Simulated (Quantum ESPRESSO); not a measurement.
# Angle-resolved view of monolayer Al2ZnS4, part 9 of 9

Aim: the bands that angle-resolved photoemission would see on monolayer Al2ZnS4, and the vacuum level.

Quantum ESPRESSO 7.5; DFT, PBEsol, plane waves, ultrasoft GBRV pseudopotentials, scalar-relativistic.

So far. Step 6 (Projected DOS and spectra): The DOS rests on a finite mesh, so a small value at the Fermi level is uncertain. At the Fermi level the DOS is 0.91 states/eV a cell, and on the broadened curves S 3p holds 40 % of the total there. Step 9 (Constant-energy maps): In the map at -0.30 eV the intensity peaks 1.02 Å⁻¹ from the map's centre (the map runs past the first zone), and 10 % of the points pass 30 % of that peak; the grid step of 0.10 Å⁻¹ is coarse against sharp contours.

**12. Projected DOS and spectra**

Level of this step: DFT, PBEsol, plane waves, ultrasoft GBRV pseudopotentials, scalar-relativistic; changed: ecutwfc = 12.0 (Quantum ESPRESSO).

projwfc.x splits the states by atom and shell, which the spectra need, since each shell has its own cross section.

projwfc.in

```
&projwfc
  prefix = 'pes'
  outdir = './tmp'
  filpdos = 'pes'
  ngauss = 0
  degauss = 0.00882
  DeltaE = 0.05
  Emin = -30.66
  Emax = 11.34
/
```

The run is started by

```sh
> OMP_NUM_THREADS=1 mpirun -n 4 projwfc.x -in projwfc.in > projwfc.out
```

What it wrote:

```text
[banner, memory and clock lines left out]
Program PROJWFC v.7.5 starts

          URL

     ./tmp/pes.save/

     IMPORTANT: XC functional enforced from input :
     Exchange-correlation= PBESOL
                           (   1   4  10   8   0   0   0)
     Any further DFT definition will be discarded
     Please, verify this is what you really want

     Check: negative core charge=   -0.000562

     negative rho (up, down):  2.966E-01 0.000E+00

     Adding external electric field

     Computed dipole along edir(3) :
        Dipole                0.7153 Ry au,          1.8180 Debye
        Dipole field          0.0047 Ry au,

        Potential amp.       -0.4110 Ry
        Total length         43.5341 bohr

     Gaussian broadening (read from input): ngauss,degauss=   0    0.008820

     Calling projwave ....
     one sub-group per band group will be used

     linear algebra parallelized on   4 procs

  Problem Sizes
  natomwfc =           37
  nx       =           19
  nbnd     =           34
  nkstot   =           74
  npwx     =          374
  nkb      =          108

     Atomic states used for projection
     (read from pseudopotential files):

     state #   1: atom   1 (S  ), wfc  1 (l=0 m= 1)
     state #   2: atom   1 (S  ), wfc  2 (l=1 m= 1)
     state #   3: atom   1 (S  ), wfc  2 (l=1 m= 2)
     state #   4: atom   1 (S  ), wfc  2 (l=1 m= 3)
     state #   5: atom   2 (Al ), wfc  1 (l=0 m= 1)
     state #   6: atom   2 (Al ), wfc  2 (l=1 m= 1)
     state #   7: atom   2 (Al ), wfc  2 (l=1 m= 2)
     state #   8: atom   2 (Al ), wfc  2 (l=1 m= 3)
     state #   9: atom   3 (S  ), wfc  1 (l=0 m= 1)
     state #  10: atom   3 (S  ), wfc  2 (l=1 m= 1)
     state #  11: atom   3 (S  ), wfc  2 (l=1 m= 2)
     state #  12: atom   3 (S  ), wfc  2 (l=1 m= 3)
     state #  13: atom   4 (Al ), wfc  1 (l=0 m= 1)
     state #  14: atom   4 (Al ), wfc  2 (l=1 m= 1)
     state #  15: atom   4 (Al ), wfc  2 (l=1 m= 2)
     state #  16: atom   4 (Al ), wfc  2 (l=1 m= 3)
     state #  17: atom   5 (S  ), wfc  1 (l=0 m= 1)
     state #  18: atom   5 (S  ), wfc  2 (l=1 m= 1)
     state #  19: atom   5 (S  ), wfc  2 (l=1 m= 2)
     state #  20: atom   5 (S  ), wfc  2 (l=1 m= 3)
     state #  21: atom   6 (Zn ), wfc  1 (l=0 m= 1)
     state #  22: atom   6 (Zn ), wfc  2 (l=1 m= 1)
     state #  23: atom   6 (Zn ), wfc  2 (l=1 m= 2)
     state #  24: atom   6 (Zn ), wfc  2 (l=1 m= 3)
     state #  25: atom   6 (Zn ), wfc  3 (l=2 m= 1)
     state #  26: atom   6 (Zn ), wfc  3 (l=2 m= 2)
     state #  27: atom   6 (Zn ), wfc  3 (l=2 m= 3)
     state #  28: atom   6 (Zn ), wfc  3 (l=2 m= 4)
     state #  29: atom   6 (Zn ), wfc  3 (l=2 m= 5)
     state #  30: atom   6 (Zn ), wfc  4 (l=0 m= 1)
     state #  31: atom   6 (Zn ), wfc  5 (l=1 m= 1)
     state #  32: atom   6 (Zn ), wfc  5 (l=1 m= 2)
     state #  33: atom   6 (Zn ), wfc  5 (l=1 m= 3)
     state #  34: atom   7 (S  ), wfc  1 (l=0 m= 1)
     state #  35: atom   7 (S  ), wfc  2 (l=1 m= 1)
     state #  36: atom   7 (S  ), wfc  2 (l=1 m= 2)
     state #  37: atom   7 (S  ), wfc  2 (l=1 m= 3)

 k =   0.0000000000  0.0000000000  0.0000000000
==== e(   1) =  -182.05900 eV ====
     psi = 0.992*[#  21]+0.001*[#  34]
    |psi|^2 = 0.996
==== e(   2) =  -114.26244 eV ====
     psi = 0.980*[#  22]
    |psi|^2 = 0.980
==== e(   3) =  -113.90663 eV ====
     psi = 0.980*[#  24]+0.004*[#  23]+0.004*[#  33]
    |psi|^2 = 0.988
==== e(   4) =  -113.90657 eV ====
     psi = 0.980*[#  23]+0.004*[#  24]+0.004*[#  32]
    |psi|^2 = 0.988
==== e(   5) =   -21.97306 eV ====
     psi = 0.806*[#  27]+0.002*[#  28]
    |psi|^2 = 0.809
==== e(   6) =   -21.97301 eV ====
     psi = 0.806*[#  26]+0.002*[#  29]
    |psi|^2 = 0.809
==== e(   7) =   -19.08993 eV ====
     psi = 0.829*[#  29]+0.002*[#  28]+0.002*[#  32]
    |psi|^2 = 0.834
==== e(   8) =   -19.08992 eV ====
     psi = 0.829*[#  28]+0.002*[#  29]+0.002*[#  33]
    |psi|^2 = 0.834
==== e(   9) =   -17.99296 eV ====
     psi = 0.825*[#  25]+0.001*[#  18]
    |psi|^2 = 0.828
==== e(  10) =   -16.30968 eV ====
     psi = 0.579*[#   1]+0.274*[#   5]+0.061*[#   9]+0.024*[#   6]+0.019*[#  13]
          +0.015*[#  14]+0.012*[#   2]+0.006*[#  17]+0.004*[#  10]+0.002*[#  31]
          +0.001*[#  18]
    |psi|^2 = 0.997
==== e(  11) =   -15.33385 eV ====
     psi = 0.375*[#   9]+0.200*[#  13]+0.162*[#  17]+0.123*[#   6]+0.069*[#   1]
          +0.026*[#  31]+0.015*[#  18]+0.010*[#  30]+0.008*[#  10]+0.007*[#  14]
          +0.002*[#  34]
    |psi|^2 = 0.997
==== e(  12) =   -13.77769 eV ====
     psi = 0.273*[#  17]+0.183*[#  34]+0.168*[#  30]+0.145*[#   9]+0.141*[#  14]
          +0.030*[#   6]+0.018*[#  13]+0.010*[#  10]+0.009*[#   1]+0.006*[#  31]
          +0.004*[#  35]+0.002*[#   5]
    |psi|^2 = 0.991
==== e(  13) =   -13.22065 eV ====
     psi = 0.388*[#  34]+0.195*[#  30]+0.173*[#  17]+0.070*[#  31]+0.057*[#   9]
          +0.041*[#  14]+0.020*[#  13]+0.013*[#   6]+0.010*[#  10]+0.008*[#  35]
          +0.007*[#  18]+0.004*[#   1]+0.001*[#   5]
    |psi|^2 = 0.988
==== e(  14) =    -7.78628 eV ====
     psi = 0.380*[#  10]+0.142*[#   2]+0.104*[#   5]+0.103*[#   6]+0.079*[#  18]
          +0.058*[#  13]+0.040*[#  17]+0.035*[#   1]+0.024*[#  14]+0.011*[#  31]
          +0.007*[#  34]+0.005*[#   9]+0.003*[#  30]+0.002*[#  35]
    |psi|^2 = 0.992
==== e(  15) =    -5.59646 eV ====
     psi = 0.454*[#   2]+0.210*[#  18]+0.059*[#   9]+0.051*[#  10]+0.046*[#  31]
          +0.031*[#  13]+0.026*[#  30]+0.024*[#  34]+0.023*[#  35]+0.023*[#   6]
          +0.020*[#   5]+0.011*[#   1]+0.006*[#  17]+0.002*[#  14]
    |psi|^2 = 0.987
==== e(  16) =    -4.88016 eV ====
     psi = 0.890*[#   3]+0.083*[#   7]+0.008*[#  11]+0.001*[#   4]
    |psi|^2 = 0.982
[...]
psi = 0.890*[#   4]+0.083*[#   8]+0.008*[#  12]+0.001*[#   3]
[...]
psi = 0.214*[#  10]+0.198*[#   2]+0.157*[#  18]+0.134*[#  35]+0.105*[#  31]
          +0.077*[#  30]+0.056*[#  34]+0.023*[#  17]+0.008*[#   5]+0.006*[#  14]
          +0.001*[#   9]
[...]
psi = 0.813*[#  11]+0.122*[#  19]+0.015*[#   3]+0.013*[#   7]+0.011*[#  15]
          +0.008*[#  12]+0.001*[#  20]
[...]
psi = 0.813*[#  12]+0.122*[#  20]+0.015*[#   4]+0.013*[#   8]+0.011*[#  16]
          +0.008*[#  11]+0.001*[#  19]
[...]
psi = 0.640*[#  19]+0.119*[#  20]+0.102*[#  15]+0.075*[#  11]+0.019*[#  16]
          +0.014*[#  12]+0.007*[#  36]+0.005*[#  32]+0.003*[#   7]+0.001*[#  37]
          +0.001*[#   3]
[...]
psi = 0.640*[#  20]+0.119*[#  19]+0.102*[#  16]+0.075*[#  12]+0.019*[#  15]
[...]
psi = 0.979*[#  24]+0.001*[#  22]
[...]
psi = 0.982*[#  23]+0.004*[#  32]+0.001*[#  36]
[...]
psi = 0.810*[#  29]+0.003*[#  26]+0.002*[#  32]
[...]
psi = 0.650*[#  25]+0.162*[#  28]+0.001*[#  27]
[...]
psi = 0.662*[#  28]+0.164*[#  25]+0.003*[#  27]+0.001*[#  33]
[...]
+0.007*[#  14]+0.006*[#  34]+0.002*[#  33]
[...]
psi = 0.778*[#   3]+0.188*[#   7]+0.021*[#  11]+0.002*[#  15]
[...]
+0.001*[#   1]+0.001*[#   2]+0.001*[#  25]
[...]
k =   0.0000000000  0.4811254480  0.0000000000
[...]
psi = 0.985*[#  21]+0.005*[#  37]+0.004*[#  30]+0.002*[#  33]
[...]
psi = 0.979*[#  24]
[...]
psi = 0.982*[#  22]
[...]
psi = 0.499*[#  28]+0.326*[#  25]
[...]
+0.005*[#  17]+0.001*[#   2]+0.001*[#  18]
[...]
+0.007*[#  14]+0.004*[#  34]+0.002*[#  33]
[...]
k =   0.0000000000 -0.5773505376  0.0000000000
[...]
psi = 0.980*[#  24]
[...]
psi = 0.982*[#  22]+0.001*[#  31]
[...]
psi = 0.808*[#  29]+0.001*[#  32]
[...]
psi = 0.522*[#  25]+0.283*[#  28]+0.002*[#  30]+0.001*[#  18]
[...]
psi = 0.810*[#  26]+0.002*[#  32]
[...]
psi = 0.534*[#  28]+0.289*[#  25]+0.003*[#  27]+0.001*[#  33]
[...]
k =   0.0833333333  0.0481125449  0.0000000000
[...]
psi = 0.734*[#  23]+0.245*[#  24]+0.004*[#  22]+0.002*[#  32]
[...]
psi = 0.823*[#  25]+0.001*[#  18]
[...]
k =   0.0833333333  0.1443376345  0.0000000000
[...]
psi = 0.985*[#  21]+0.005*[#  33]+0.002*[#  30]+0.002*[#  32]
[...]
psi = 0.980*[#  22]
[...]
psi = 0.736*[#  24]+0.245*[#  23]
[...]
psi = 0.618*[#  28]+0.207*[#  29]+0.001*[#  25]+0.001*[#  33]
[...]
k =   0.0833333333  0.2405627241  0.0000000000
[...]
psi = 0.982*[#  21]+0.007*[#  33]+0.003*[#  30]+0.002*[#  37]
[...]
psi = 0.979*[#  22]
[...]
psi = 0.615*[#  23]+0.368*[#  24]+0.003*[#  32]
[...]
psi = 0.601*[#  25]+0.118*[#  28]+0.105*[#  29]
[...]
psi = 0.591*[#  28]+0.212*[#  29]+0.021*[#  25]+0.002*[#  33]
[...]
+0.002*[#   2]+0.002*[#  32]+0.001*[#   6]
[...]
+0.002*[#  31]+0.001*[#  18]+0.001*[#  36]
[...]
k =   0.0833333333  0.3367878137  0.0000000000
[...]
psi = 0.981*[#  21]+0.006*[#  33]+0.004*[#  30]+0.003*[#  37]
[...]
psi = 0.972*[#  24]+0.007*[#  23]
[...]
psi = 0.981*[#  22]
[...]
psi = 0.974*[#  23]+0.007*[#  24]+0.003*[#  32]
[...]
psi = 0.447*[#  27]+0.355*[#  26]+0.004*[#  29]
[...]
psi = 0.689*[#  28]+0.116*[#  25]+0.019*[#  29]+0.001*[#  33]
[...]
+0.003*[#  13]+0.002*[#  10]+0.001*[#  17]
[...]
+0.002*[#  17]+0.001*[#  35]+0.001*[#   6]
[...]
+0.008*[# 
[... cut ...]
 3]+0.248*[#   5]+0.115*[#  10]+0.045*[#   1]+0.037*[#   4]
[...]
+0.004*[#  16]+0.002*[#  30]+0.002*[#  11]
[...]
+0.002*[#  34]+0.001*[#  35]
[...]
+0.003*[#  35]+0.002*[#   5]+0.002*[#  34]+0.001*[#   3]
[...]
+0.002*[#  26]+0.002*[#   2]+0.001*[#  15]
[...]
+0.003*[#  12]+0.002*[#  17]
[...]
+0.003*[#  37]+0.002*[#   8]+0.002*[#  36]
[...]
+0.001*[#   2]+0.001*[#  20]
[...]
+0.002*[#   3]+0.001*[#  20]
[...]
+0.002*[#  11]+0.001*[#  18]
[...]
+0.001*[#   4]
[...]
k =   0.4166666667  0.1443376350  0.0000000000
[...]
psi = 0.695*[#  23]+0.285*[#  24]
[...]
psi = 0.982*[#  22]
[...]
psi = 0.697*[#  24]+0.285*[#  23]+0.003*[#  33]
[...]
psi = 0.493*[#  25]+0.315*[#  29]+0.001*[#  30]+0.001*[#  26]
[...]
psi = 0.796*[#  27]+0.013*[#  26]+0.001*[#  33]
[...]
psi = 0.795*[#  26]+0.012*[#  27]+0.002*[#  25]
[...]
psi = 0.434*[#  29]+0.287*[#  25]+0.104*[#  28]
[...]
+0.001*[#  14]
[...]
+0.001*[#  30]+0.001*[#  32]
[...]
+0.002*[#  18]+0.001*[#  33]+0.001*[#  36]+0.001*[#  19]
[...]
+0.002*[#   9]+0.002*[#  13]+0.001*[#  16]+0.001*[#  37]
[...]
+0.002*[#  16]+0.001*[#  20]+0.001*[#  30]+0.001*[#  11]
[...]
+0.006*[#  34]+0.005*[#  15]+0.004*[#  37]+0.002*[#  32]
[...]
+0.001*[#   1]
[...]
+0.002*[#   5]
[...]
+0.002*[#  36]+0.002*[#   9]+0.001*[#  16]
[...]
+0.001*[#  34]
[...]
+0.002*[#  37]+0.002*[#  35]
[...]
+0.003*[#  34]+0.002*[#   3]+0.002*[#   5]+0.002*[#   1]
[...]
==== e(  24) =    -2.68608 eV ====
     psi = 0.406*[#  37]+0.143*[#  20]+0.117*[#  36]+0.083*[#  33]+0.072*[#  12]
[...]
+0.002*[#  17]+0.001*[#   3]+0.001*[#   6]+0.001*[#   2]
    |psi|^2 = 0.985
==== e(  25) =    -1.36332 eV ====
     psi = 0.745*[#  35]+0.091*[#  18]+0.028*[#  31]+0.024*[#  34]+0.013*[#  32]
[...]
+0.002*[#   8]+0.001*[#   1]
    |psi|^2 = 0.984
==== e(  26) =     0.32152 eV ====
     psi = 0.268*[#   7]+0.108*[#   6]+0.103*[#   1]+0.096*[#   5]+0.090*[#   8]
[...]
+0.001*[#  12]
    |psi|^2 = 0.859
==== e(  27) =     1.10880 eV ====
     psi = 0.282*[#  13]+0.121*[#   5]+0.058*[#  11]+0.049*[#   3]+0.043*[#  19]
[...]
+0.001*[#  36]
    |psi|^2 = 0.729
==== e(  28) =     1.80963 eV ====
     psi = 0.181*[#   5]+0.113*[#   6]+0.088*[#  13]+0.070*[#   9]+0.050*[#   3]
[...]
|psi|^2 = 0.817
==== e(  29) =     2.56845 eV ====
     psi = 0.264*[#  30]+0.135*[#  36]+0.069*[#  35]+0.068*[#  32]+0.060*[#  37]
[...]
+0.002*[#   9]+0.002*[#  14]+0.001*[#  11]+0.001*[#   3]
    |psi|^2 = 0.808
==== e(  30) =     3.04202 eV ====
     psi = 0.051*[#   7]+0.019*[#   5]+0.015*[#   8]+0.015*[#  16]+0.014*[#  32]
          +0.013*[#   4]+0.013*[#  13]+0.010*[#   1]+0.008*[#  14]+0.008*[#  11]
          +0.008*[#   6]+0.007*[#  30]+0.007*[#   9]+0.007*[#  15]+0.007*[#  19]
          +0.006*[#   2]+0.006*[#   3]+0.006*[#  31]+0.006*[#  34]+0.005*[#  17]
          +0.005*[#  33]+0.003*[#  37]+0.002*[#  18]+0.002*[#  20]+0.002*[#  36]
          +0.001*[#  35]
    |psi|^2 = 0.250
==== e(  31) =     3.48788 eV ====
     psi = 0.190*[#   8]+0.103*[#   7]+0.073*[#  16]+0.065*[#   4]+0.051*[#  14]
          +0.035*[#   6]+0.035*[#  15]+0.034*[#  17]+0.014*[#   9]+0.014*[#  36]
          +0.013*[#   3]+0.013*[#  30]+0.012*[#  31]+0.008*[#  35]+0.007*[#  20]
          +0.006*[#   1]+0.005*[#  32]+0.004*[#   5]+0.004*[#  13]+0.002*[#  18]
          +0.002*[#  37]+0.002*[#  11]+0.002*[#  34]+0.002*[#  19]+0.001*[#  12]

    |psi|^2 = 0.700
==== e(  32)
```

The job ended after 1.6 s (4 MPI ranks of Intel Xeon Platinum 8488C (Sapphire Rapids), shared host; 5.9 s of CPU time).

The run finished. A setting was moved off its sound value on purpose, so it serves as a test and not as the result.

The fault put into the input: a cutoff far too low (ecutwfc = 12.0).

Side by side:

| quantity | this run | sound run | difference |
| --- | --- | --- | --- |
| share of occupied states in no projected shell (of the occupied states in the window) | 0.0079 | 0.0065 | 0.00140 |

**13. What came out**

```
work function : 3.23 eV (other face 6.58 eV)
```

What this shows: The Fermi level of monolayer Al2ZnS4 lies 3.23 eV (other face 6.58 eV) below the vacuum. At 21.2 eV the valence spectrum has its highest listed peaks within 10.8 eV at 0.9 eV (S 3p), 2.9 eV (S 3p), 4.8 eV (S 3p), 5.4 eV (S 3p) and 6.2 eV (S 3p). At 1486.7 eV the valence spectrum has its highest listed peak within 13 eV at 6.1 eV (Zn 3d). The shell named is the one with most of the intensity, cross sections included, not always the one with most states there. In the main run, from 1486.7 eV towards hard X-rays the S 3s share grows by 40 points, as its cross section falls more slowly with photon energy than those of the shells it gains on. The structure comes from a computed Materials Project entry, not from a measurement. The in-plane lattice is the parent's, not this functional's own. Semilocal functionals put filled localised shells such as Zn 3d too near the top of the filled states. Small or evenly spaced maxima in the DOS and spectra can be ripples of the k-mesh.

[Logs are printed without paths, hosts, clocks, repeated set-up lines and the standing remarks that a program may print on its own settings, such as how far it seeks lower states.]

[Hosts, paths, dates, database ids (printed as entryN), source tags and the programs' standing remarks are cut or masked in the printed files.]

[Maps of the electrostatic potential energy from the unnamed code leave out the sawtooth potential of an applied field or a dipole correction, so their vacuum need not be flat; work functions include it.]
